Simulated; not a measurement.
# Mg_Si (−1) in a 72-atom cell of SiO2 (P3_121)

Aim: the structure, spin and electronic states of Mg_Si in SiO2 (P3_121) with charge −1. The model is a cell of 72 host atoms with 1 Si taken out and 1 Mg put in.

Calculated with an electronic-structure code; plane-wave PAW DFT, r2SCAN; relaxation and single points of a defect supercell at fixed charge in a uniform background.

### Step 1. Set-up

The cell holds 72 atoms: 23 Si, 48 O and 1 Mg. Cell: a = 9.842 Å, b = 9.842 Å, c = 10.833 Å, α = 90.0°, β = 90.0°, γ = 120.0°. It derives from SiO2 (space group P3_121). Nearest the centre at fractional (0.266, 0.266, 0.500): Mg10 at 0.00 Å, O9 at 1.61 Å, O14 at 1.61 Å, O16 at 1.62 Å, O4 at 1.62 Å, Si30 at 3.06 Å, Si38 at 3.06 Å, Si12 at 3.06 Å. The cell carries charge −1.

Structure file:

```xyz
72
Lattice="9.8422 0.0000 0.0000 -4.9211 8.5236 0.0000 0.0000 0.0000 10.8331" Properties=species:S:1:pos:R:3 pbc="T T T"
Si    1.3066    2.2631    0.0000
Si   -1.1539    1.9987    3.6110
Si    2.3079    0.0000    1.8055
O     0.3072    1.7610    4.2497
O     0.7818    3.6474    0.6387
O    -1.0891    3.1152    2.4442
O     1.3715    1.1466    1.1668
O     3.2424    0.6144    2.9723
O     2.7678    2.5008    4.7778
Mg    1.3066    2.2631    5.4165
Si   -1.1539    1.9987    9.0276
Si    2.3079    0.0000    7.2220
O     0.3072    1.7610    9.6663
O     0.7818    3.6474    6.0552
O    -1.0891    3.1152    7.8608
O     1.3715    1.1466    6.5833
O     3.2424    0.6144    8.3889
O     2.7678    2.5008   10.1944
Si   -1.1539    6.5249    0.0000
Si   -3.6145    6.2605    3.6110
Si   -0.1527    4.2618    1.8055
O    -2.1533    6.0228    4.2497
O    -1.6787    7.9092    0.6387
O    -3.5496    7.3770    2.4442
O    -1.0891    5.4084    1.1668
O     0.7818    4.8762    2.9723
O     0.3072    6.7626    4.7778
Si   -1.1539    6.5249    5.4165
Si   -3.6145    6.2605    9.0276
Si   -0.1527    4.2618    7.2220
O    -2.1533    6.0228    9.6663
O    -1.6787    7.9092    6.0552
O    -3.5496    7.3770    7.8608
O    -1.0891    5.4084    6.5833
O     0.7818    4.8762    8.3889
O     0.3072    6.7626   10.1944
Si    6.2277    2.2631    0.0000
Si    3.7672    1.9987    3.6110
Si    7.2290    0.0000    1.8055
O     5.2283    1.7610    4.2497
O     5.7029    3.6474    0.6387
O     3.8320    3.1152    2.4442
O     6.2926    1.1466    1.1668
O     8.1635    0.6144    2.9723
O     7.6889    2.5008    4.7778
Si    6.2277    2.2631    5.4165
Si    3.7672    1.9987    9.0276
Si    7.2290    0.0000    7.2220
O     5.2283    1.7610    9.6663
O     5.7029    3.6474    6.0552
O     3.8320    3.1152    7.8608
O     6.2926    1.1466    6.5833
O     8.1635    0.6144    8.3889
O     7.6889    2.5008   10.1944
Si    3.7672    6.5249    0.0000
Si    1.3066    6.2605    3.6110
Si    4.7684    4.2618    1.8055
O     2.7678    6.0228    4.2497
O     3.2424    7.9092    0.6387
O     1.3715    7.3770    2.4442
O     3.8320    5.4084    1.1668
O     5.7029    4.8762    2.9723
O     5.2283    6.7626    4.7778
Si    3.7672    6.5249    5.4165
Si    1.3066    6.2605    9.0276
Si    4.7684    4.2618    7.2220
O     2.7678    6.0228    9.6663
O     3.2424    7.9092    6.0552
O     1.3715    7.3770    7.8608
O     3.8320    5.4084    6.5833
O     5.7029    4.8762    8.3889
O     5.2283    6.7626   10.1944
```

The host's dielectric constants go in as inputs: (2.49, 2.49, 2.52) for the electrons alone, (4.64, 4.64, 4.86) with the ions, computed on the host (DFPT, PBEsol, on the r2SCAN cell), and a cell off the functional's own equilibrium shifts the ionic part.

The cell's shortest repeat is 9.8 Å.

The total moment is held at 1 μB.

### Step 2. Relaxation, r2SCAN

Each atom starts 0.05 Å or so off its site in a random direction: a symmetric start keeps its symmetry, and would miss off-centre moves and Jahn–Teller distortions. Forces are taken at one point at (¼, ¼, ¼). The cell holds 1 electron more than the neutral one, with a uniform background that keeps it neutral on the whole. The electron count is odd, so at least one spin is unpaired; this run locks the moment at 1 μB.

File qm1_M1.relax/input.yaml:

```yaml
crystal:
  lattice:
    - [4.92110207, 0.0, 0.0]
    - [-2.46055103, 4.2617994, 0.0]
    - [0.0, 0.0, 5.41653476]
  atoms:
    - { symbol: Si, position: [0.53102872, 0.53102872, 0.0] }
    - { symbol: Si, position: [0.0, 0.46897128, 0.66666667] }
    - { symbol: Si, position: [0.46897128, 0.0, 0.33333333] }
    - { symbol: O, position: [0.26903805, 0.413213, 0.78458424] }
    - { symbol: O, position: [0.586787, 0.85582505, 0.11791757] }
    - { symbol: O, position: [0.14417495, 0.73096195, 0.4512509] }
    - { symbol: O, position: [0.413213, 0.26903805, 0.21541576] }
    - { symbol: O, position: [0.73096195, 0.14417495, 0.5487491] }
    - { symbol: O, position: [0.85582505, 0.586787, 0.88208243] }
  supercell: [2, 2, 2]
  defects: [{ substitution: { at: 9, symbol: Mg } }]
total_charge: -1
basis:
  ecutwfc: 500
  xc_grid: 2
hamiltonian:
  xc: r2scan
  pseudopotentials: { kind: paw, paw: { folder: soft_1 } }
kpoints:
  mp_grid: { grid: [1, 1, 1], shift: [0.25, 0.25, 0.25] }
magnetization:
  spin_polarized: true
  initial_magnetization: 1
  spin_locking: { lock_magnetization: hard }
scf:
  occupations: { method: fixed }
  max_iter: 80
output:
  forces: true
  charged_corrections: { epsilon: [2.49, 2.49, 2.52], static_epsilon: [4.64, 4.64, 4.86] }
relax:
  f_tol: 0.02
  max_steps: 80
  random_displacement: { amplitude: 0.05, seed: 7383 }
checkpoint:
  write: "../qm1_M1.relax.run"
  compress: false
  write_wavefunctions: true
  write_every: 100000
```

Started as:

```bash
$ dft run input.yaml --threads 8 --pin off --max-ram 15073MiB --backend cpu --events-out ev --progress --plain --runs-dir out
```

Numbers of over 12 decimals in the logs are rounded to 6 here.

What it wrote:

```text
[... repeated set-up lines and file paths are left out, and long positions are rounded to six places ...]
Warning: This run holds its total moment fixed (magnetization.spin_locking.lock_magnetization: hard) and mixes its density by anderson or broyden (scf.mixing.algorithm, typed or taken by auto). [...]
Engine: dft, x86_64-unknown-linux-gnu
Pseudopotentials: kind: paw
Pseudopotential: Si, paw, valence charge 4, recommended cutoff 500 eV (meta_gga), soft_1/Si.paw
Pseudopotential: O, paw, valence charge 6, recommended cutoff 500 eV (meta_gga), soft_1/O.paw
Pseudopotential: Mg, paw, valence charge 10, recommended cutoff 500 eV (meta_gga), soft_1/Mg.paw
Functional definition: r2SCAN
  parameter k0 = 0.174
  parameter k1 = 0.065
  parameter a1 = 4.9479
  exchange = r2scan_x(k0 = k0, k1 = k1, a1 = a1)
  correlation = r2scan_c
Crystal: 72 atoms, lattice volume = 908.797 Å³
Basis set: ecut = 500 eV, 23025 PW (Γ), exchange–correlation on 144×144×160 points (8 copies of the dense FFT grid, shifted against one another)
Bands: 268, of which v1, the nominal top of the filled ones, is band 196 counted from 1 (195 counted from 0)
Symmetry: 1 space group operations
k-points: 1
Non-local potential: Si, projectors of the file, l = 0: 2, l = 1: 2, l = 2: 1
Non-local potential: O, projectors of the file, l = 0: 2, l = 1: 2, l = 2: 1
Non-local potential: Mg, projectors of the file, l = 0: 3, l = 1: 2, l = 2: 1
PAW form: soft (Blöchl's): semilocal exchange-correlation on the pseudo side does not see the compensation charge
PAW frozen core: Si, regenerated for the run's functional (the file was generated under x = pbe(κ = 0.804, μ = 0.219515), c = pbe(β = 0.066725))
PAW frozen core: O, regenerated for the run's functional (the file was generated under x = pbe(κ = 0.804, μ = 0.219515), c = pbe(β = 0.066725))
PAW frozen core: Mg, regenerated for the run's functional (the file was generated under x = pbe(κ = 0.804, μ = 0.219515), c = pbe(β = 0.066725))
PAW one-centre angular grid: Si, 302 points (default); XC on 160 Gauss nodes
PAW one-centre angular grid: O, 302 points (default); XC on 160 Gauss nodes
PAW one-centre angular grid: Mg, 302 points (default); XC on 224 Gauss nodes
Initial density: superposition of atomic densities (chi_scale 0.1, normalization cell, long waves kept (reshape's long-wave potential 0.31 eV rms))
Starting moments: Σ|m| = 1 μB on 72 of 72 sites
Initial wavefunctions: pseudopotential atomic-orbital guess
Functional: x = r2scan, c = r2scan; τ floored in thin density (d = 2e-4 eV/Å³)
SCF iter   1: F=—  HF=-44024.672417 eV  |F-HF|=—  |Δ(HF+E_count)|=         —  Δρ=6.38e-2 (↑6.38e-2 ↓6.36e-2)  dr2=1.51e2  dr2_τ=3.98e0  dr2_m=1.85e-1  M=1.000 μB ∫|m|=1.029 μB  β_m=1.20  ethr=3.10e-3  ⟨swp⟩=5.0  Hψ=1736  notcnv=0  defer=138
preconditioner: auto → Resta (q_TF=auto, 2.371 Å⁻¹)  ε∞=2.6  [insulator: Δε(μ)=0.054 eV  Ē_g=19.089 eV  n_scr=212 (ndim 8)  ℏωp=24.1 eV  f_vac=0.004  ε∞_Penn≈2.6]
spin=Collinear: Resta preconditioning applied to the charge; magnetization (m = ρ↑ − ρ↓) channel mixes plain (no charge-response kernel on spin).
SCF iter   2: F=—  HF=-43995.310171 eV  |F-HF|=—  |Δ(HF+E_count)|=    2.94e1  Δρ=3.37e-2 (↑3.18e-2 ↓3.37e-2)  dr2=3.83e1  dr2_τ=4.59e-1  dr2_m=4.53e-1  M=1.000 μB ∫|m|=1.244 μB  β_m=1.20  ethr=3.10e-3  ⟨swp⟩=3.0  Hψ=956  notcnv=0  defer=139  κ⁻¹=1.0e0(r=1)
SCF iter   3: F=—  HF=-43991.901404 eV  |F-HF|=—  |Δ(HF+E_count)|=    3.41e0  Δρ=1.78e-2 (↑1.78e-2 ↓1.74e-2)  dr2=6.41e0  dr2_τ=1.17e-1  dr2_m=1.92e-1  M=1.000 μB ∫|m|=1.257 μB  β_m=1.20  ethr=3.10e-3  ⟨swp⟩=3.0  Hψ=955  notcnv=0  defer=140  κ⁻¹=1.2e-1(r=2)
SCF iter   4: F=—  HF=-43992.736298 eV  |F-HF|=—  |Δ(HF+E_count)|=   8.35e-1  Δρ=1.76e-2 (↑1.13e-2 ↓1.76e-2)  dr2=4.46e0  dr2_τ=8.48e-2  dr2_m=3.66e-1  M=1.000 μB ∫|m|=1.227 μB  β_m=1.20  ethr=1.64e-3  ⟨swp⟩=2.0  Hψ=704  notcnv=0  defer=140  κ⁻¹=4.4e-2(r=3)
SCF iter   5: F=—  HF=-43992.698926 eV  |F-HF|=—  |Δ(HF+E_count)|=   3.74e-2  Δρ=1.13e-2 (↑9.83e-3 ↓1.13e-2)  dr2=2.39e0  dr2_τ=3.75e-2  dr2_m=3.43e-2  M=1.000 μB ∫|m|=1.159 μB  β_m=1.20  ethr=1.14e-3  ⟨swp⟩=2.0  Hψ=551  notcnv=0  defer=140  κ⁻¹=5.2e-3(r=4)
SCF iter   6: F=—  HF=-43993.181631 eV  |F-HF|=—  |Δ(HF+E_count)|=   4.83e-1  Δρ=1.74e-2 (↑3.99e-3 ↓1.74e-2)  dr2=3.50e0  dr2_τ=7.86e-2  dr2_m=6.13e-1  M=1.000 μB ∫|m|=1.250 μB  β_m=1.20  ethr=6.11e-4  ⟨swp⟩=2.5  Hψ=853  notcnv=0  defer=141  κ⁻¹=2.1e-3(r=5)
SCF iter   7: F=—  HF=-43993.099104 eV  |F-HF|=—  |Δ(HF+E_count)|=   8.25e-2  Δρ=1.36e-2 (↑3.05e-3 ↓1.36e-2)  dr2=2.28e0  dr2_τ=4.40e-2  dr2_m=3.54e-1  M=1.000 μB ∫|m|=1.207 μB  β_m=1.20  ethr=6.11e-4  ⟨swp⟩=2.0  Hψ=625  notcnv=0  defer=141  κ⁻¹=1.2e-3(r=6)
SCF iter   8: F=—  HF=-43992.973803 eV  |F-HF|=—  |Δ(HF+E_count)|=   1.25e-1  Δρ=5.82e-3 (↑1.77e-3 ↓5.82e-3)  dr2=3.78e-1  dr2_τ=7.52e-3  dr2_m=7.40e-2  M=1.000 μB ∫|m|=1.142 μB  β_m=1.20  ethr=5.84e-4  ⟨swp⟩=2.0  Hψ=559  notcnv=0  defer=141  κ⁻¹=5.6e-4(r=7)
SCF iter   9: F=—  HF=-43992.982990 eV  |F-HF|=—  |Δ(HF+E_count)|=   9.19e-3  Δρ=3.07e-3 (↑9.98e-4 ↓3.07e-3)  dr2=1.13e-1  dr2_τ=1.57e-3  dr2_m=1.75e-2  M=1.000 μB ∫|m|=1.131 μB  β_m=1.20  ethr=9.68e-5  ⟨swp⟩=2.0  Hψ=850  notcnv=0  defer=141  κ⁻¹=2.7e-4(r=8)
SCF iter  10: F=—  HF=-43992.990184 eV  |F-HF|=—  |Δ(HF+E_count)|=   7.19e-3  Δρ=1.29e-3 (↑7.06e-4 ↓1.29e-3)  dr2=2.35e-2  dr2_τ=3.45e-4  dr2_m=1.56e-3  M=1.000 μB ∫|m|=1.127 μB  β_m=1.20  ethr=2.89e-5  ⟨swp⟩=2.0  Hψ=699  notcnv=0  defer=141  κ⁻¹=2.1e-4(r=8)
SCF iter  11: F=—  HF=-43992.992544 eV  |F-HF|=—  |Δ(HF+E_count)|=   2.36e-3  Δρ=1.24e-3 (↑5.69e-4 ↓1.24e-3)  dr2=2.13e-2  dr2_τ=3.71e-4  dr2_m=2.80e-3  M=1.000 μB ∫|m|=1.128 μB  β_m=1.20  ethr=6.00e-6  ⟨swp⟩=2.5  Hψ=700  notcnv=0  defer=141  κ⁻¹=3.5e-4(r=8)
SCF iter  12: F=—  HF=-43992.995201 eV  |F-HF|=—  |Δ(HF+E_count)|=   2.66e-3  Δρ=8.63e-4 (↑2.88e-4 ↓8.63e-4)  dr2=9.04e-3  dr2_τ=1.77e-4  dr2_m=1.46e-3  M=1.000 μB ∫|m|=1.128 μB  β_m=1.20  ethr=5.46e-6  ⟨swp⟩=2.0  Hψ=699  notcnv=0  defer=141  κ⁻¹=1.6e-4(r=8)
SCF iter  13: F=—  HF=-43992.995996 eV  |F-HF|=—  |Δ(HF+E_count)|=   7.95e-4  Δρ=4.54e-4 (↑2.00e-4 ↓4.54e-4)  dr2=2.65e-3  dr2_τ=5.08e-5  dr2_m=3.76e-4  M=1.000 μB ∫|m|=1.127 μB  β_m=1.20  ethr=2.31e-6  ⟨swp⟩=2.0  Hψ=764  notcnv=0  defer=141  κ⁻¹=5.0e-5(r=8)
SCF iter  14: F=—  HF=-43992.996577 eV  |F-HF|=—  |Δ(HF+E_count)|=   5.82e-4  Δρ=3.36e-4 (↑8.99e-5 ↓3.36e-4)  dr2=1.38e-3  dr2_τ=2.94e-5  dr2_m=2.31e-4  M=1.000 μB ∫|m|=1.128 μB  β_m=1.20  ethr=6.77e-7  ⟨swp⟩=2.0  Hψ=696  notcnv=0  defer=141  κ⁻¹=1.4e-4(r=8)
[...]
SCF iter  10: F=—  HF=-43999.608137 eV  |F-HF|=—  |Δ(HF+E_count)|=   1.37e-6  Δρ=2.01e-5 (↑4.92e-6 ↓2.01e-5)  dr2=5.57e-6  dr2_τ=9.46e-8  dr2_m=7.48e-7  M=1.000 μB ∫|m|=1.139 μB  β_m=1.20  ethr=2.80e-9  ⟨swp⟩=2.0  Hψ=695  notcnv=0  defer=136  κ⁻¹=1.1e-5(r=8)
SCF iter  11: F=—  HF=-43999.608137 eV  |F-HF|=—  |Δ(HF+E_count)|=   1.99e-7  Δρ=1.31e-5 (↑2.70e-6 ↓1.31e-5)  dr2=2.24e-6  dr2_τ=4.33e-8  dr2_m=3.40e-7  M=1.000 μB ∫|m|=1.139 μB  β_m=1.20  ethr=1.42e-9  ⟨swp⟩=2.0  Hψ=548  notcnv=0  defer=136  κ⁻¹=1.1e-5(r=8)
SCF iter  12: F=—  HF=-43999.608137 eV  |F-HF|=—  |Δ(HF+E_count)|=   1.22e-8  Δρ=7.06e-6 (↑2.29e-6 ↓7.06e-6)  dr2=7.02e-7  dr2_τ=1.25e-8  dr2_m=8.47e-8  M=1.000 μB ∫|m|=1.139 μB  β_m=1.20  ethr=5.74e-10  ⟨swp⟩=2.0  Hψ=547  notcnv=0  defer=136  κ⁻¹=2.6e-6(r=8)
SCF iter  13: F=—  HF=-43999.608137 eV  |F-HF|=—  |Δ(HF+E_count)|=   4.36e-8  Δρ=3.70e-6 (↑1.70e-6 ↓3.70e-6)  dr2=2.00e-7  dr2_τ=4.32e-9  dr2_m=2.33e-8  M=1.000 μB ∫|m|=1.139 μB  β_m=1.20  ethr=1.79e-10  ⟨swp⟩=2.0  Hψ=554  notcnv=0  defer=136  κ⁻¹=6.6e-6(r=8)
SCF iter  14: F=—  HF=-43999.608137 eV  |F-HF|=—  |Δ(HF+E_count)|=   4.26e-8  Δρ=2.70e-6 (↑1.12e-6 ↓2.70e-6)  dr2=1.07e-7  dr2_τ=1.76e-9  dr2_m=1.17e-8  M=1.000 μB ∫|m|=1.139 μB  β_m=1.20  ethr=2.56e-11  ⟨swp⟩=3.5  Hψ=1330  notcnv=0  κ⁻¹=1.5e-4(r=8)
SCF iter  15: F=—  HF=-43999.608137 eV  |F-HF|=—  |Δ(HF+E_count)|=   2.33e-8  Δρ=1.48e-6 (↑4.11e-7 ↓1.48e-6)  dr2=3.11e-8  dr2_τ=5.18e-10  dr2_m=4.29e-9  M=1.000 μB ∫|m|=1.139 μB  β_m=1.20  ethr=2.56e-11  ⟨swp⟩=3.0  Hψ=1326  notcnv=0  κ⁻¹=3.5e-5(r=8)
SCF iter  16: F=-43999.608137 eV  HF=-43999.608137 eV  |F-HF|=8.95e-10  |Δ(HF+E_count)|=  4.73e-10  Δρ=4.07e-7 (↑1.74e-7 ↓4.07e-7)  dr2=2.36e-9  dr2_τ=4.09e-11  dr2_m=2.70e-10  M=1.000 μB ∫|m|=1.139 μB  ethr=7.95e-12  ⟨swp⟩=3.0  Hψ=1088  notcnv=0
SCF 11 converged in 16 iterations: F = -43999.608137 eV  dr2 = 2.36e-9
relax step  11: F+E_penalty+E_count = -43999.60813730 eV  Δ(F+E_penalty+E_count) = -6.398e-4 eV  max|allowed force component| = 1.332e-2 eV/Å  Δτ_max = 0.0141 Å  (16 SCF iters, accepted)
NSCF: frozen V_eff on 1 k-points
the band table was solved once a step of the walk had ended and its energy, with any forces and stress, was formed, with the checks that follow a solve (2972 applications of the Hamiltonian). They found nothing against the state; [...]
iter 1 solved again at ethr=1.00e-12 eV; its pass at ethr=3.10e-3 eV (dr2=2.39e-9 eV) is discarded
SCF iter   1: F=—  HF=-43999.608137 eV  |F-HF|=—  |Δ(HF+E_count)|=         —  Δρ=4.08e-7 (↑1.74e-7 ↓4.08e-7)  dr2=2.37e-9  dr2_τ=4.11e-11  dr2_m=2.70e-10  M=1.000 μB ∫|m|=1.139 μB  β_m=1.20  ethr=1.00e-12  ⟨swp⟩=2.0  Hψ=1876  notcnv=0
SCF iter   2: F=-43999.608137 eV  HF=-43999.608137 eV  |F-HF|=3.06e-10  |Δ(HF+E_count)|=  2.18e-11  Δρ=1.88e-7 (↑1.73e-7 ↓1.88e-7)  dr2=4.56e-10  dr2_τ=2.16e-11  dr2_m=1.07e-10  M=1.000 μB ∫|m|=1.139 μB  ethr=1.00e-12  ⟨swp⟩=2.0  Hψ=887  notcnv=0
SCF 12 converged in 2 iterations: F = -43999.608137 eV  dr2 = 4.56e-10
NSCF: frozen V_eff on 1 k-points
the band table was solved once a step of the walk had ended and its energy, with any forces and stress, was formed, with the checks that follow a solve (1868 applications of the Hamiltonian). They found nothing against the state; [...]
SCF converged after 2 iterations
Stability not checked: this state was not tested for a lower state beside it, because the mixer in use, unlike msr1, does not test its closes by its own steps (another_mixer; see scf.mixing.algorithm and scf.lower_state_search)
Magnetization: 1.0000 μB (196.0000 up, 195.0000 down)
Absolute magnetization: 1.1392 μB (∫|ρ↑−ρ↓|, with the PAW one-centre terms)
Spin contamination: 0.0043 ħ² per cell (⟨S²⟩ above its minimum at these occupations)
Per-site moments (μB) at R_I (Å): [(-2.137813461868583e-5, 0.665645), (-0.00123531, 0.654712), (-2.9491560364611795e-5, 0.664286), [... 69 left out ...]
Free energy (F): -43999.608137 eV
Harris-Foulkes:  -43999.608137 eV  (|F-HF|=3.06e-10)
Internal energy: -43999.608137 eV  (E = F + TS)
E sigma→0 (E₀):  -43999.608137 eV
Fermi energy:    2.822603 (↑ 2.444020, ↓ 2.822603) eV
--- Per-component energies (eV) ---
  E_band       = -2267.251408
  E_kinetic    = 9434.374687
  E_local      = -25176.007628  (includes V_loc(G=0)·N_el)
  E_nonlocal   = 3169.592069
  E_hartree    = 9228.563183
  E_xc         = -4702.433484
  E_vxc        = -6220.292373  (∫ρ·V_xc dr)
  E_paw        = -20187.777620  (= ΣΔE_a)
  E_vpaw       = -2322.181547  (= ΣTr[D̂ρ^β])
  E_aug_tail   = 0.013460  (compensation charges beyond the density's cutoff)
  E_vtau       = 390.123471  (kinetic-family band-sum trace: ∫τ·v_τ [+ j·A + Jᵃ·Aᵃ] dr)
  E_ewald      = -15762.615461
  E_core_change = -3.317343  (= ΣΔE_core)
  E_smearing   = -0.000000  (= −TS)
  E_closure    = -0.000000  (closes the sum)
  E_deformation_potential = -11.840971  (in the stress; not in F)
  Σ components = -43999.608137   (vs F -43999.608137, Δ=0.00e0)
--- Forces (eV/Å), atoms counted from 1 ---
  atom   1  Si    -0.00322279    -0.00292269     0.00066034
  atom   2  Si     0.00058373    -0.00045246    -0.00278701
  [... 1 atom left out ...]
  atom   4  O      0.00302353     0.00237116     0.00286308
  [... 4 atoms left out ...]
  atom   9  O      0.01036964    -0.00563282    -0.01259629
  atom  10  Mg    -0.00269505    -0.00367769     0.00000300
  [... 1 atom left out ...]
  atom  12  Si    -0.00253526    -0.00401329     0.00581897
  [... 1 atom left out ...]
  atom  14  O     -0.00771592     0.00027603     0.01026511
  [... 1 atom left out ...]
  atom  16  O      0.00078031     0.00461215    -0.00337185
  [... 13 atoms left out ...]
  atom  30  Si     0.00787105    -0.00729068    -0.01091003
  [... 1 atom left out ...]
  atom  32  O      0.00095820     0.00609383     0.00247709
  [... 5 atoms left out ...]
  atom  38  Si    -0.01291676     0.00118411     0.01331585
  [... 34 atoms left out ...]
  max |Σ_I F_I| component: 9.59e-4 eV/Å
--- Charged-cell corrections in eV (Makov–Payne, q = -1.000 e, ε = [4.640, 4.640, 4.860]) ---
  F (periodic)     = -43999.608137  (uncorrected; the corrections below are reported, never added to it)
  E_corr1          = +0.447975  (monopole, q²α_M/2ε̄L, of the cell on which ε is isotropic)
  F Makov-Payne    = -43999.160163  (F + E_corr1; no measured alignment; for a localised charge, not one spread in a band: unchecked)
  no potential alignment in this run, which stands beside a crystal: run the host's input off dft write-host-input, and read the two finished runs by dft place-levels (neither reads a slab, a wire or a sheet, whose cell leaves a vacuum)
--- Band table (eV) ---
  k-point 0 ↑: bands = ["-70.7615", "-35.9013", "-35.8793", "-35.8779", [... 260 left out ...] "14.9174", "14.9759", "14.9976", "15.0377"]
  k-point 0 ↓: bands = ["-70.7641", "-35.9053", "-35.8832", "-35.8808", [... 260 left out ...] "14.9259", "14.9969", "15.0071", "15.0427"]
--- Relaxed structure (11 steps of the walk, 9 accepted, 0 SCFs on fresh bases) ---
  F+E_penalty+E_count = -43999.60813730 eV   max|allowed force component| = 1.332e-2 eV/Å
  atoms:
    - { symbol: Si, position: [0.270704, 0.270389, 0.000397] }
    - { symbol: Si, position: [0.002118, 0.225360, 0.328387] }
    [... 1 atom left out ...]
    - { symbol: O, position: [0.139015, 0.193963, 0.368824] }
    [... 4 atoms left out ...]
    - { symbol: O, position: [0.476634, 0.308497, 0.444837] }
    - { symbol: Mg, position: [0.285886, 0.285634, 0.500486] }
    [... 1 atom left out ...]
    - { symbol: Si, position: [0.225680, 0.001861, 0.672448] }
    [... 1 atom left out ...]
    - { symbol: O, position: [0.308754, 0.476563, 0.555780] }
    [... 1 atom left out ...]
    - { symbol: O, position: [0.194443, 0.138945, 0.632286] }
    [... 13 atoms left out ...]
    - { symbol: Si, position: [0.232956, 0.516389, 0.667823] }
    [... 1 atom left out ...]
    - { symbol: O, position: [0.286742, 0.939782, 0.557235] }
    [... 5 atoms left out ...]
    - { symbol: Si, position: [0.516596, 0.232738, 0.332844] }
    [... 34 atoms left out ...]
```

It took 4.2 min on 8 threads of Intel Xeon Platinum 8223CL at 3.00GHz (Skylake/Cascade Lake), shared host; peak memory 3.8 GiB; 32 min of CPU time.

[end of part 1 of 2]

[Logs are printed without paths, hosts, clocks, repeated set-up lines and the standing remarks that a program may print on its own settings, such as how far it seeks lower states.]

[Hosts, paths, dates, database ids (printed as entryN), source tags and the programs' standing remarks are cut or masked in the printed files.]

[A defect's name tells the site on which it was built; relaxed atoms can leave that site.]

[For some hosts the program warned that the k-mesh of the response run may be too coarse for force constants and the static dielectric constant; such warnings are not shown here.]
